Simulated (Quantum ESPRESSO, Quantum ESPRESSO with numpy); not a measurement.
# What limits the mobility in K2Se, part 2 of 2

Aim: how strongly do carriers in K2Se couple to the lattice, and what mobility can be expected? The cell was relaxed beforehand at this level; its volume lies 10.2 % under that of the starting entry.

Quantum ESPRESSO 7.5; DFT LDA, scalar-relativistic, plane waves, GBRV ultrasoft pseudopotentials.

So far. Step 5 (Linear response at Γ): The ε∞ is isotropic, 3.45. Mean Born charge (rows field, columns displacement), before the sum rule: K1 0.91, Se3 -1.85 e. Step 6 (Modes, infrared intensities and the static constant): The highest mode in this list at Γ, 138.5 cm⁻¹, has its largest share on K (50 % of the kinetic energy). The strongest infrared line lies at 139 cm⁻¹ (T_1u G_15 G_4- I).

## Step 7: Zone-centre modes with the field of longitudinal waves

Input file dynmat.in:

```
 &input
    fildyn='g.dyn',
    asr='simple',
    fileig='dynmat.eig',
    q(1)=1.0,
    q(2)=0.0,
    q(3)=0.0,
 /
```

Run with:

```bash
> dynmat.x -in dynmat.in > dynmat.out
```

The log of the run:

```text
[banner, memory and clock lines left out]
Program DYNMAT v.7.5

     Reading Dynamical Matrix from file g.dyn
     ...Force constants read
     ...epsilon and Z* read

     Polarizability (A^3 units)
     multiply by 0.550131 for Clausius-Mossotti correction
        19.831883    0.000000   -0.000000
        -0.000000   19.831883    0.000000
         0.000000   -0.000000   19.831883

     IR activities are in (D/A)^2/amu units

# mode   [cm-1]    [THz]      IR
    1     -0.00   -0.0000    0.0000
    2     -0.00   -0.0000    0.0000
    3      0.00    0.0000    0.0000
[...]
freq (    7) =       4.153399 [THz] =     138.542482 [cm-1]
 (  0.000000   0.000000    -0.579237   0.000000     0.000000   0.000000   )
 (  0.000000   0.000000    -0.579237   0.000000     0.000000   0.000000   )
 (  0.000000   0.000000     0.573557   0.000000     0.000000   0.000000   )
     freq (    8) =       4.153399 [THz] =     138.542482 [cm-1]
[...]
freq (    9) =       5.305490 [THz] =     176.972107 [cm-1]
[...]
(  0.579237   0.000000    -0.000000   0.000000    -0.000000   0.000000   )
 ( -0.573557   0.000000    -0.000000   0.000000     0.000000   0.000000   )
 **************************************************************************
```

The job ended after 0.46 s (1 thread of Arm Neoverse V2, shared host; peak memory 0.22 GiB).

## Step 8: Models fed with these numbers

The masses and dielectric data now enter closed formulas: Feynman's polaron for polar coupling, and, with the potentials and the stiffness, relaxation times for acoustic, polar and impurity scattering.

This step: DFT LDA, scalar-relativistic, plane waves, GBRV ultrasoft pseudopotentials (Quantum ESPRESSO with numpy post-processing).

Numbers from this step:

```
electron hydrogenic level : 129 meV, effective-mass donor or acceptor, conductivity mass and static constant
electron bohr radius      : 9.89 Å
```

Parabolic valleys; elastic rates added, polar scattering with in-scattering (Rode's ladder). Electrons at 300 K, model:

| n = N_ionised (cm^-3) | mobility (cm²/Vs) | \|S\| (uV/K) | conductivity (S/cm) | power factor (uW/cm K²) |
| --- | --- | --- | --- | --- |
| 1.00e15 | 89.3 | 935 | 0.0143 | 0.0125 |
| 1.00e16 | 87.7 | 738 | 0.141 | 0.0766 |
| 1.00e17 | 81.3 | 548 | 1.3 | 0.391 |
| 1.00e18 | 69.4 | 363 | 11.1 | 1.46 |
| 1.00e19 | 62.5 | 180 | 100 | 3.24 |
| 1.00e20 | 56 | 55 | 897 | 2.75 |

Isotropic Froehlich model, one effective LO mode; binding, v, w, mass and radius near 0 K, while the mobility takes v and w at 300 K. Polarons, by row:

| carrier | Froehlich alpha | alpha hw (meV) | Feynman binding energy (meV) | v | w | model mass v²/w² (band masses) | radius (Å) | Hellwarth mobility at 300 K (cm²/Vs) |
| --- | --- | --- | --- | --- | --- | --- | --- | --- |
| electron | 1.53 | 33.6 | 34.5 | 3.13 | 2.74 | 1.3 | 48.7 | 64.7 |
| hole | 7.88 | 173 | 210 | 7.46 | 1.39 | 28.6 | 3.01 | 0.0732 |

300 K, model. Table of mobility, electron, mobility by carriers:

| carriers (cm^-3) | mobility, electron, mobility (cm²/Vs) |
| --- | --- |
| 1.0e15 | 89.3 |
| 1.0e16 | 87.7 |
| 1.0e17 | 81.3 |
| 1.0e18 | 69.4 |
| 1.0e19 | 62.5 |
| 1.0e20 | 56 |

Models at n = N_ionised = 1e16 cm^-3; no intervalley or optical deformation scattering. The electron mobility by temperature; values in cm²/Vs:

| temperature (K) | Hellwarth polaron | acoustic | polar optical | impurity | total |
| --- | --- | --- | --- | --- | --- |
| 100 | 228 | 6.2e5 | 667 | 4250 | 463 |
| 150 | 122 | 3.4e5 | 239 | 6600 | 209 |
| 200 | 89.4 | 2.2e5 | 144 | 9150 | 135 |
| 300 | 64.7 | 1.2e5 | 89.7 | 14800 | 87.7 |
| 400 | 54 | 78200 | 71.6 | 20900 | 70.8 |
| 500 | 47.7 | 56000 | 62.1 | 27500 | 61.7 |
| 700 | 40.2 | 33800 | 51.6 | 41900 | 51.4 |

Models at n = N_ionised = 1e16 cm^-3; no intervalley or optical deformation scattering. Hole mobility, Hellwarth polaron against temperature:

| temperature (K) | hole mobility, Hellwarth polaron (cm²/Vs) |
| --- | --- |
| 100 | 0.279 |
| 150 | 0.114 |
| 200 | 0.0825 |
| 300 | 0.0732 |
| 400 | 0.0755 |
| 500 | 0.0785 |
| 700 | 0.0824 |

Formulas: α = (e²/4πε₀ħ)(1/ε∞ − 1/ε₀)√(m/2ħω) with the density-of-states mass of one valley; Feynman's variational v and w at temperature (Ōsaka), with Hellwarth's mobility on the conductivity mass; acoustic rate ∝ D² kT g(E)/C; Brooks–Herring impurities; elastic rates added at each energy, and the polar term solved with its in-scattering on Rode's ladder of energies E ± ħω; hydrogenic level 13.6 eV · m/ε₀² on the conductivity mass. The relaxation-time rows were computed again from the same inputs, since a first pass had left out the in-scattering and read low.

The models took:

| Quantity | Value |
| --- | --- |
| masses from | DFT LDA, scalar-relativistic, plane waves, GBRV ultrasoft pseudopotentials  |
| coupling from | DFT LDA, scalar-relativistic, plane waves, GBRV ultrasoft pseudopotentials  |
| high-frequency dielectric tensor | 3.453  |
| static dielectric tensor | 5.635  |
| LO energy | 21.94 meV, effective (Hellwarth-Biaggio B) |
| longitudinal modulus | 34.1 GPa |
| potential reference | deepest semicore band  |
| electron DOS mass | 0.301 m_e, one valley and band |
| electron conductivity mass | 0.301 m_e |
| electron valleys or bands | 1  |
| electron deformation potential | 0.59 eV (0.5 at least) |
| hole DOS mass | 7.97 m_e, one valley and band |
| hole conductivity mass | 10.9 m_e |
| hole valleys or bands | 6  |

## Step 9: Summary of results

| Property | Result |
| --- | --- |
| electron polaron | α = 1.53, binding 34.5 meV, Hellwarth mobility (polar modes) 64.7 cm²/Vs at 300 K |
| hole polaron | α = 7.88, binding 210 meV, Hellwarth mobility (polar modes) 0.0732 cm²/Vs at 300 K |
| electron mobility, model, 300 K, 1e17 cm⁻³ | 81.3 cm²/Vs |
| electron hydrogenic level | 129 meV, effective-mass donor or acceptor, conductivity mass and static constant |
| electron bohr radius | 9.89 Å |

In words: The relaxation-time mobilities include in-scattering, computed again from the inputs after a first pass without it. The electron couples with intermediate strength. The hole couples strongly (α over 6): the continuum model fails near the lattice spacing, and a small polaron is likely. No relaxation-time mobility is given for the hole: its polar coupling is too strong for a scattering picture. The continuum model cannot tell whether a carrier traps itself on a few atoms, as holes do in many halides and oxides. The polaron radius of the hole lies under the size of the cell, where the continuum picture fails. Two models stand side by side: the polaron model dresses the carrier and counts polar modes alone, while the relaxation-time model keeps the bare mass and adds acoustic and impurity scattering, so their mobilities need not agree. Hellwarth's formula also reads low where kT is well under the phonon energy, by about 3kT/2ħω. For electrons at 300 K and 1e16 cm⁻³ the polar optical scattering limits the model's mobility. These are closed-form models on parabolic, isotropic bands, good for trends. They leave out intervalley, optical deformation and piezoelectric scattering, so where polar coupling is weak the mobilities can be several times too high, for holes up to ten times. Semilocal functionals usually give gaps that are too small, and light masses that are too light along with them. Spin–orbit coupling is left out, which can shift and split bands of the heavier elements.

[Launcher and loader lines and one remark on files are left out of these logs.]

[Logs are printed without paths, hosts, clocks, repeated set-up lines and the standing remarks that a program may print on its own settings, such as how far it seeks lower states.]

[Hosts, paths, dates, database ids (printed as entryN), source tags and the programs' standing remarks are cut or masked in the printed files.]
